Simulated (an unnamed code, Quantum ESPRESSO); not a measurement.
# CsI (Pm-3m): converging a phonon run, part 2 of 5

Aim: how the phonons of CsI (Pm-3m) move with one setting.

Quantum ESPRESSO 7.5; DFT PBEsol, scalar-relativistic, plane waves, PseudoDojo norm-conserving pseudopotentials.

So far. Step 2 (A first look): A gap of 3.7 eV opens on this mesh, so the crystal is taken as an insulator; the start stands at -0.45 GPa. Step 4 (Self-consistent run for the response): The cell stands at -0.001 GPa, close enough for phonons. The relaxed cell has a = 4.508 Å (conventional setting).

## Step 5: Zone-centre response

At q = 0 one unit cell holds all displacements; symmetry groups them into irreducible representations that are solved one by one. The response to a field gives ε∞ and the Born charges, which polar modes need.

File ph.in:

```
phonons
 &inputph
    prefix='x',
    outdir='./tmp',
    fildyn='g.dyn',
    tr2_ph=1.0d-18,
    epsil=.true.,
 /
0.000000000000 0.000000000000 0.000000000000
```

The run is started by

```console
$ OMP_NUM_THREADS=1 mpirun -n 2 ph.x -nk 2 -in ph.in > ph.out
```

What it wrote:

```text
[banners, grids, parts of the stress and lines that vanish by symmetry left out]
[banner, memory and clock lines left out]
Program PHONON v.7.5

     ./tmp/x.save/

     IMPORTANT: XC functional enforced from input :
     Exchange-correlation= PBESOL
                           (   1   4  10   8   0   0   0)
     Any further DFT definition will be discarded
     Please, verify this is what you really want

     G-vector sticks info

     Reading collected, re-writing distributed wavefunctions in ./tmp/

     Number and degeneracy of irreps per q-point
       N         xq(1)         xq(2)         xq(3)   N irreps
       1   0.000000000   0.000000000   0.000000000       2
        3   3

     Calculation of q =    0.0000000   0.0000000   0.0000000

     phonons

     bravais-lattice index     =            1
     lattice parameter (alat)  =       8.5187  a.u.
     unit-cell volume          =     618.1895 (a.u.)^3
     number of atoms/cell      =            2
     number of atomic types    =            2
     kinetic-energy cut-off    =      70.0000  Ry
     charge density cut-off    =     280.0000  Ry
     convergence threshold     =      1.0E-18
     beta                      =       0.7000
     number of iterations used =            4
     Exchange-correlation= PBESOL
                           (   1   4  10   8   0   0   0)

     celldm(1)=    8.51871  celldm(2)=    0.00000  celldm(3)=    0.00000
     celldm(4)=    0.00000  celldm(5)=    0.00000  celldm(6)=    0.00000

     crystal axes: (cart. coord. in units of alat)
               a(1) = (  1.0000  0.0000  0.0000 )
               a(2) = (  0.0000  1.0000  0.0000 )
               a(3) = (  0.0000  0.0000  1.0000 )

     reciprocal axes: (cart. coord. in units 2 pi/alat)
               b(1) = (  1.0000  0.0000  0.0000 )
               b(2) = (  0.0000  1.0000  0.0000 )
               b(3) = (  0.0000  0.0000  1.0000 )

     Atoms inside the unit cell:

     Cartesian axes

     site n.  atom      mass           positions (alat units)
        1  Cs    132.9055   tau(    1) = (    0.00000    0.00000    0.00000  )
        2  I     126.9045   tau(    2) = (    0.50000    0.50000    0.50000  )

     Computing dynamical matrix for
                    q = (   0.0000000   0.0000000   0.0000000 )

     49 Sym.Ops. (with q -> -q+G )

     G cutoff =  514.6904  (  48885 G-vectors)     FFT grid: ( 45, 45, 45)
     number of k points=    10
                       cart. coord. in units 2pi/alat
        k(    1) = (   0.0000000   0.0000000   0.0000000), wk =   0.0312500
        k(    2) = (   0.0000000   0.0000000   0.2500000), wk =   0.1875000
        k(    3) = (   0.0000000   0.0000000  -0.5000000), wk =   0.0937500
        [... further k-points left out ...]

     PseudoPot. # 1 for Cs read from file:
     ./pseudo/Cs.upf
     Pseudo is Norm-conserving + core correction, Zval =  9.0
     Using radial grid of 2384 points,  8 beta functions with:
                l(1) =   0
                l(2) =   0
                l(3) =   1
                l(4) =   1
                l(5) =   2
                l(6) =   2
                l(7) =   3
                l(8) =   3

     PseudoPot. # 2 for I  read from file:
     ./pseudo/I.upf
     Pseudo is Norm-conserving + core correction, Zval =  7.0
     Using radial grid of 1182 points,  6 beta functions with:
                l(1) =   0
                l(2) =   0
                l(3) =   1
                l(4) =   1
                l(5) =   2
                l(6) =   2

     Mode symmetry, O_h (m-3m)  point group:

     Electric field:
     Dielectric constant
     Born effective charges as d Force / d E

     Atomic displacements:
     There are    2 irreducible representations

     Representation     1      3 modes -  To be done

     Representation     2      3 modes -  To be done

     Alpha used in Ewald sum =   2.8000

     Electric Fields Calculation

      iter #   1   av.it.:   5.9
      thresh= 1.000E-02 alpha_mix =  0.700 |ddv_scf|^2 =  2.073E-07

      iter #   2   av.it.:  11.8
      thresh= 4.553E-05 alpha_mix =  0.700 |ddv_scf|^2 =  2.528E-08

      iter #   3   av.it.:  11.3
      thresh= 1.590E-05 alpha_mix =  0.700 |ddv_scf|^2 =  1.077E-09

      iter #   4   av.it.:  11.5
      thresh= 3.282E-06 alpha_mix =  0.700 |ddv_scf|^2 =  1.506E-10

      iter #   5   av.it.:  11.6
      thresh= 1.227E-06 alpha_mix =  0.700 |ddv_scf|^2 =  6.413E-13

      iter #   6   av.it.:  11.6
      thresh= 8.008E-08 alpha_mix =  0.700 |ddv_scf|^2 =  3.986E-15

      iter #   7   av.it.:  11.5
      thresh= 6.313E-09 alpha_mix =  0.700 |ddv_scf|^2 =  2.297E-16

      iter #   8   av.it.:  11.7
      thresh= 1.516E-09 alpha_mix =  0.700 |ddv_scf|^2 =  2.433E-18

      iter #   9   av.it.:  12.1
      thresh= 1.560E-10 alpha_mix =  0.700 |ddv_scf|^2 =  4.453E-20

     End of electric fields calculation

          Dielectric constant in cartesian axis

          (       3.589717197       0.000000000       0.000000000 )
          (       0.000000000       3.589717197       0.000000000 )
          (       0.000000000       0.000000000       3.589717197 )

          Effective charges (d Force / dE) in cartesian axis without acoustic sum rule applied (asr)

           atom    1  Cs    Mean Z*:        1.32411
      Ex  (        1.32411        0.00000        0.00000 )
      Ey  (        0.00000        1.32411        0.00000 )
      Ez  (        0.00000        0.00000        1.32411 )
           atom    2  I     Mean Z*:       -1.38365
      Ex  (       -1.38365        0.00000        0.00000 )
      Ey  (        0.00000       -1.38365        0.00000 )
      Ez  (        0.00000        0.00000       -1.38365 )

          Effective charges Sum: Mean:       -0.05954
             -0.05954        0.00000        0.00000
              0.00000       -0.05954        0.00000
              0.00000        0.00000       -0.05954

          Effective charges (d Force / dE) in cartesian axis with asr applied:
           atom    1  Cs    Mean Z*:        1.35388
      E*x (        1.35388        0.00000        0.00000 )
      E*y (        0.00000        1.35388        0.00000 )
      E*z (        0.00000        0.00000        1.35388 )
           atom    2  I     Mean Z*:       -1.35388
      E*x (       -1.35388        0.00000        0.00000 )
      E*y (        0.00000       -1.35388        0.00000 )
      E*z (        0.00000        0.00000       -1.35388 )

     Representation #   1 modes #   1   2   3

     Self-consistent Calculation

      iter #   1   av.it.:   4.6
      thresh= 1.000E-02 alpha_mix =  0.700 |ddv_scf|^2 =  8.314E-08

      iter #   2   av.it.:  11.4
      thresh= 2.883E-05 alpha_mix =  0.700 |ddv_scf|^2 =  1.665E-08

      iter #   3   av.it.:  11.4
      thresh= 1.290E-05 alpha_mix =  0.700 |ddv_scf|^2 =  1.003E-10

      iter #   4   av.it.:  12.0
      thresh= 1.002E-06 alpha_mix =  0.700 |ddv_scf|^2 =  3.950E-12

      iter #   5   av.it.:  12.1
      thresh= 1.987E-07 alpha_mix =  0.700 |ddv_scf|^2 =  1.230E-13

[...]
End of self-consistent calculation

     Convergence has been achieved

     Representation #   2 modes #   4   5   6

     Self-consistent Calculation

[...]
iter #   2   av.it.:  11.5
      thresh= 3.944E-05 alpha_mix =  0.700 |ddv_scf|^2 =  3.050E-08

      iter #   3   av.it.:  11.6
      thresh= 1.747E-05 alpha_mix =  0.700 |ddv_scf|^2 =  2.554E-10

      iter #   4   av.it.:  11.6
      thresh= 1.598E-06 alpha_mix =  0.700 |ddv_scf|^2 =  9.761E-12

      iter #   5   av.it.:  11.8
      thresh= 3.124E-07 alpha_mix =  0.700 |ddv_scf|^2 =  1.949E-13

      iter #   6   av.it.:  11.5
      thresh= 4.415E-08 alpha_mix =  0.700 |ddv_scf|^2 =  1.777E-15

      iter #   7   av.it.:  11.6
      thresh= 4.215E-09 alpha_mix =  0.700 |ddv_scf|^2 =  1.094E-16

      iter #   8   av.it.:  11.6
      thresh= 1.046E-09 alpha_mix =  0.700 |ddv_scf|^2 =  5.035E-19

     End of self-consistent calculation

     Convergence has been achieved

     Number of q in the star =    1
     List of q in the star:
          1   0.000000000   0.000000000   0.000000000

          Dielectric constant in cartesian axis

          (       3.589717197       0.000000000       0.000000000 )
          (       0.000000000       3.589717197       0.000000000 )
          (       0.000000000       0.000000000       3.589717197 )

          Effective charges (d Force / dE) in cartesian axis without acoustic sum rule applied (asr)

           atom    1  Cs    Mean Z*:        1.32411
      Ex  (        1.32411        0.00000        0.00000 )
      Ey  (        0.00000        1.32411        0.00000 )
      Ez  (        0.00000        0.00000        1.32411 )
           atom    2  I     Mean Z*:       -1.38365
      Ex  (       -1.38365        0.00000        0.00000 )
      Ey  (        0.00000       -1.38365        0.00000 )
      Ez  (        0.00000        0.00000       -1.38365 )

          Effective charges Sum: Mean:       -0.05954
             -0.05954        0.00000        0.00000
              0.00000       -0.05954        0.00000
              0.00000        0.00000       -0.05954

          Effective charges (d Force / dE) in cartesian axis with asr applied:
           atom    1  Cs    Mean Z*:        1.35388
      E*x (        1.35388        0.00000        0.00000 )
      E*y (        0.00000        1.35388        0.00000 )
      E*z (        0.00000        0.00000        1.35388 )
           atom    2  I     Mean Z*:       -1.35388
      E*x (       -1.35388        0.00000        0.00000 )
      E*y (        0.00000       -1.35388        0.00000 )
      E*z (        0.00000        0.00000       -1.35388 )

     Diagonalizing the dynamical matrix

     q = (    0.000000000   0.000000000   0.000000000 )

 **************************************************************************
     freq (    1) =      -0.052282 [THz] =      -1.743954 [cm-1]
     freq (    2) =      -0.052282 [THz] =      -1.743954 [cm-1]
     freq (    3) =      -0.052282 [THz] =      -1.743954 [cm-1]
     freq (    4) =       1.733071 [THz] =      57.809039 [cm-1]
     freq (    5) =       1.733071 [THz] =      57.809039 [cm-1]
     freq (    6) =       1.733071 [THz] =      57.809039 [cm-1]
 **************************************************************************

     Mode symmetry, O_h (m-3m)  point group:

     freq (   1-   3) =         -1.7  [cm-1]   --> T_1u G_15  G_4- I
     freq (   4-   6) =         57.8  [cm-1]   --> T_1u G_15  G_4- I
```

This step gave:

- miss of the charge sum rule: 0.05954 e
- largest acoustic frequency at the zone centre before the sum rule: -1.74 cm⁻¹
- highest optical zone-centre mode (no LO-TO term): 57.81 cm⁻¹
- lowest optical zone-centre mode: 57.81 cm⁻¹
- mean high-frequency dielectric constant: 3.590
- largest Born charge in size (third of the trace): 1.384 e

Born charge (rows field, columns displacement), before the sum rule (e), principal values of the symmetric part by kind of site:

| atom | atoms with these values | low | middle | high | mean |
| --- | --- | --- | --- | --- | --- |
| Cs1 | 1 | 1.32 | 1.32 | 1.32 | 1.32 |
| I2 | 1 | -1.38 | -1.38 | -1.38 | -1.38 |

In full for I2:

```
-1.38  0.00  0.00
 0.00 -1.38  0.00
 0.00  0.00 -1.38
```

High-frequency dielectric tensor:

```
3.59 0.00 0.00
0.00 3.59 0.00
0.00 0.00 3.59
```

The acoustic modes at Γ come out as far as 1.7 cm⁻¹ from zero, where they should vanish, a small numerical error; the Born charges miss their sum rule by 0.060 e, too much: mesh or cutoff is short for the field response.

## Step 6: Zone-centre analysis

A rigid shift of the crystal must cost nothing, but grids and finite bases break this; the acoustic sum rule is imposed before the matrix is diagonalised again. With Born charges the intensities follow, and the static dielectric tensor.

File dynmat.in:

```
 &input
    fildyn='g.dyn',
    asr='simple',
    fileig='dynmat.eig',
    lperm=.true.,
 /
```

The run is started by

```console
$ dynmat.x -in dynmat.in > dynmat.out
```

What it wrote:

```text
[banner, memory and clock lines left out]
Program DYNMAT v.7.5

     Reading Dynamical Matrix from file g.dyn
     ...Force constants read
     ...epsilon and Z* read
     A direction for q was not specified:TO-LO splitting will be absent

     Polarizability (A^3 units)
     multiply by 0.536700 for Clausius-Mossotti correction
        18.878501    0.000000    0.000000
         0.000000   18.878501    0.000000
         0.000000    0.000000   18.878501

     IR activities are in (D/A)^2/amu units

# mode   [cm-1]    [THz]      IR
    1      0.00    0.0000    0.0000
    2      0.00    0.0000    0.0000
    3      0.00    0.0000    0.0000
    4     57.83    1.7338    0.6514
    5     57.83    1.7338    0.6514
    6     57.83    1.7338    0.6514

Electronic dielectric permittivity tensor (relative, adimensional)
         3.589717    0.000000    0.000000
         0.000000    3.589717    0.000000
         0.000000    0.000000    3.589717

 ... with zone-center polar mode contributions
         8.124107    0.000000    0.000000
         0.000000    8.124107    0.000000
         0.000000    0.000000    8.124107
```

Read from the output:

```
highest optical zone-centre mode (no LO-TO term) : 57.83 cm⁻¹
lowest optical zone-centre mode                  : 57.83 cm⁻¹
mean static dielectric constant                  : 8.124
```

Unit eigenvectors of the mass-weighted matrix after the sum rule; no LO-TO term. The modes at Γ (shares of kinetic energy by element, %):

| mode | frequency (cm⁻¹) | symmetry | Cs % | I % |
| --- | --- | --- | --- | --- |
| 1 | 0.0 | acoustic | 51 | 49 |
| 2 | 0.0 | acoustic | 51 | 49 |
| 3 | 0.0 | acoustic | 51 | 49 |
| 4 | 57.8 | T1u | 49 | 51 |
| 5 | 57.8 | T1u | 49 | 51 |
| 6 | 57.8 | T1u | 49 | 51 |

Displacements in mode 6 (57.8 cm⁻¹), the largest set to 1:
```
Cs1 -0.95  0.00  0.00
I2   1.00  0.00  0.00
```

Degenerate modes summed, no LO-TO term. Lines of the infrared spectrum (strongest = 100):

| position (cm⁻¹) | lines merged | label | IR intensity, relative |
| --- | --- | --- | --- |
| 58 | 3 | T1u | 100 |

Static dielectric tensor (ions relaxed, fixed cell):

```
8.12 0.00 0.00
0.00 8.12 0.00
0.00 0.00 8.12
```

The rule moves no optical mode by more than 0.1 cm⁻¹.

## Step 7: Modes along a direction of q (1 0 0)

A longitudinal polar mode sets up a macroscopic field that stiffens it; the term hangs on the direction from which q goes to zero.

File dynmat.in:

```
 &input
    fildyn='g.dyn',
    asr='simple',
    fileig='dynmat.eig',
    q(1)=1.0,
    q(2)=0.0,
    q(3)=0.0,
 /
```

The run is started by

```console
$ dynmat.x -in dynmat.in > dynmat.out
```

What it wrote:

```text
[banner, memory and clock lines left out]
Program DYNMAT v.7.5

     Reading Dynamical Matrix from file g.dyn
     ...Force constants read
     ...epsilon and Z* read

     Polarizability (A^3 units)
     multiply by 0.536700 for Clausius-Mossotti correction
        18.878501    0.000000    0.000000
         0.000000   18.878501    0.000000
         0.000000    0.000000   18.878501

     IR activities are in (D/A)^2/amu units

# mode   [cm-1]    [THz]      IR
    1     -0.00   -0.0000    0.0000
    2      0.00    0.0000    0.0000
    3      0.00    0.0000    0.0000
    4     57.83    1.7338    0.6514
    5     57.83    1.7338    0.6514
    6     87.01    2.6084    0.6514
```

This step gave:

```yaml
highest_mode_moved_by_the_lo_to_term: 87.01 cm⁻¹
```

Zone-centre frequencies as printed; negative means imaginary. Modes:

| mode | frequency (cm⁻¹) |
| --- | --- |
| 1 | 0 |
| 2 | 0 |
| 3 | 0 |
| 4 | 57.83 |
| 5 | 57.83 |
| 6 | 87.01 |

The field moves one mode, from 58 to 87 cm⁻¹; the others stay.

## Step 8: Linear response at Γ, alpha_mix 0.1

Mixing decides how fast the response converges, and should not change where it ends.

It starts from a fresh copy of the ground state of step 4.

File ph.in:

```
phonons
 &inputph
    prefix='x',
    outdir='./tmp',
    fildyn='s.dyn',
    tr2_ph=1.0d-18,
    epsil=.true.,
    alpha_mix(1)=0.1,
    niter_ph=60,
 /
0.000000000000 0.000000000000 0.000000000000
```

The run is started by

```console
$ OMP_NUM_THREADS=1 mpirun -n 2 ph.x -nk 2 -in ph.in > ph.out
```

What it wrote:

```text
[banners, grids, parts of the stress and lines that vanish by symmetry left out]
[banner, memory and clock lines left out]
Program PHONON v.7.5

[...]
Exchange-correlation= PBESOL
                           (   1   4  10   8   0   0   0)
[...]
kinetic-energy cut-off    =      70.0000  Ry
     charge density cut-off    =     280.0000  Ry
     convergence threshold     =      1.0E-18
[...]
Exchange-correlation= PBESOL
                           (   1   4  10   8   0   0   0)
[...]
q = (   0.0000000   0.0000000   0.0000000 )
     49 Sym.Ops. (with q -> -q+G )
     G cutoff =  514.6904  (  48885 G-vectors)     FFT grid: ( 45, 45, 45)
     number of k points=    10
[...]
Mode symmetry, O_h (m-3m)  point group:
[...]
Dielectric constant
[...]
End of electric fields calculation
          Dielectric constant in cartesian axis
          (       3.589716898       0.000000000       0.000000000 )
[...]
Ey  (        0.00000        1.32411        0.00000 )
      Ez  (        0.00000        0.00000        1.32411 )
           atom    2  I     Mean Z*:       -1.38365
      Ex  (       -1.38365        0.00000        0.00000 )
      Ey  (        0.00000       -1.38365        0.00000 )
      Ez  (        0.00000        0.00000       -1.38365 )
          Effective charges Sum: Mean:       -0.05954
[...]
Effective charges (d Force / dE) in cartesian axis with asr applied:
           atom    1  Cs    Mean Z*:        1.35388
[...]
atom    2  I     Mean Z*:       -1.35388
[...]
q = (    0.000000000   0.000000000   0.000000000 )
[...]
freq (    1) =      -0.048138 [THz] =      -1.605714 [cm-1]
     freq (    2) =      -0.048138 [THz] =      -1.605714 [cm-1]
     freq (    3) =      -0.048138 [THz] =      -1.605714 [cm-1]
     freq (    4) =       1.733038 [THz] =      57.807928 [cm-1]
     freq (    5) =       1.733038 [THz] =      57.807928 [cm-1]
     freq (    6) =       1.733038 [THz] =      57.807928 [cm-1]
[...]
Mode symmetry, O_h (m-3m)  point group:
     freq (   1-   3) =         -1.6  [cm-1]   --> T_1u G_15  G_4- I
     freq (   4-   6) =         57.8  [cm-1]   --> T_1u G_15  G_4- I
```

The highest optical mode without the LO-TO term lies at 57.8 cm⁻¹; 43 response iterations.

## Step 9: Linear response at Γ, alpha_mix 0.3

It starts from a fresh copy of the ground state of step 4.

Changes to ph.in since step 8:

```diff
@@ -7,3 +7,3 @@
     epsil=.true.,
-    alpha_mix(1)=0.1,
+    alpha_mix(1)=0.3,
     niter_ph=60,
```

What it wrote:

```text
[banners, grids, parts of the stress and lines that vanish by symmetry left out]
[banner, memory and clock lines left out]
Program PHONON v.7.5

[...]
Exchange-correlation= PBESOL
                           (   1   4  10   8   0   0   0)
[...]
kinetic-energy cut-off    =      70.0000  Ry
     charge density cut-off    =     280.0000  Ry
     convergence threshold     =      1.0E-18
[...]
Exchange-correlation= PBESOL
                           (   1   4  10   8   0   0   0)
[...]
q = (   0.0000000   0.0000000   0.0000000 )
     49 Sym.Ops. (with q -> -q+G )
     G cutoff =  514.6904  (  48885 G-vectors)     FFT grid: ( 45, 45, 45)
     number of k points=    10
[...]
Mode symmetry, O_h (m-3m)  point group:
[...]
Dielectric constant
[...]
End of electric fields calculation
          Dielectric constant in cartesian axis
          (       3.589716875       0.000000000       0.000000000 )
[...]
Ey  (        0.00000        1.32411        0.00000 )
      Ez  (        0.00000        0.00000        1.32411 )
           atom    2  I     Mean Z*:       -1.38365
      Ex  (       -1.38365        0.00000        0.00000 )
      Ey  (        0.00000       -1.38365        0.00000 )
      Ez  (        0.00000        0.00000       -1.38365 )
          Effective charges Sum: Mean:       -0.05954
[...]
Effective charges (d Force / dE) in cartesian axis with asr applied:
           atom    1  Cs    Mean Z*:        1.35388
[...]
atom    2  I     Mean Z*:       -1.35388
[...]
q = (    0.000000000   0.000000000   0.000000000 )
[...]
freq (    1) =      -0.054835 [THz] =      -1.829114 [cm-1]
     freq (    2) =      -0.054835 [THz] =      -1.829114 [cm-1]
     freq (    3) =      -0.054835 [THz] =      -1.829114 [cm-1]
     freq (    4) =       1.732968 [THz] =      57.805574 [cm-1]
     freq (    5) =       1.732968 [THz] =      57.805574 [cm-1]
     freq (    6) =       1.732968 [THz] =      57.805574 [cm-1]
[...]
Mode symmetry, O_h (m-3m)  point group:
     freq (   1-   3) =         -1.8  [cm-1]   --> T_1u G_15  G_4- I
     freq (   4-   6) =         57.8  [cm-1]   --> T_1u G_15  G_4- I
```

Hardware: 2 MPI ranks.

The highest optical mode without the LO-TO term lies at 57.8 cm⁻¹, +0.0 from the run before; 34 response iterations.

(Part 2 of 5 ends here.)

[Host names and launcher messages were left out of these logs when they were recorded.]

[Logs are printed without paths, hosts, clocks, repeated set-up lines and the standing remarks that a program may print on its own settings, such as how far it seeks lower states.]

[Hosts, paths, dates, database ids (printed as entryN), source tags and the programs' standing remarks are cut or masked in the printed files.]
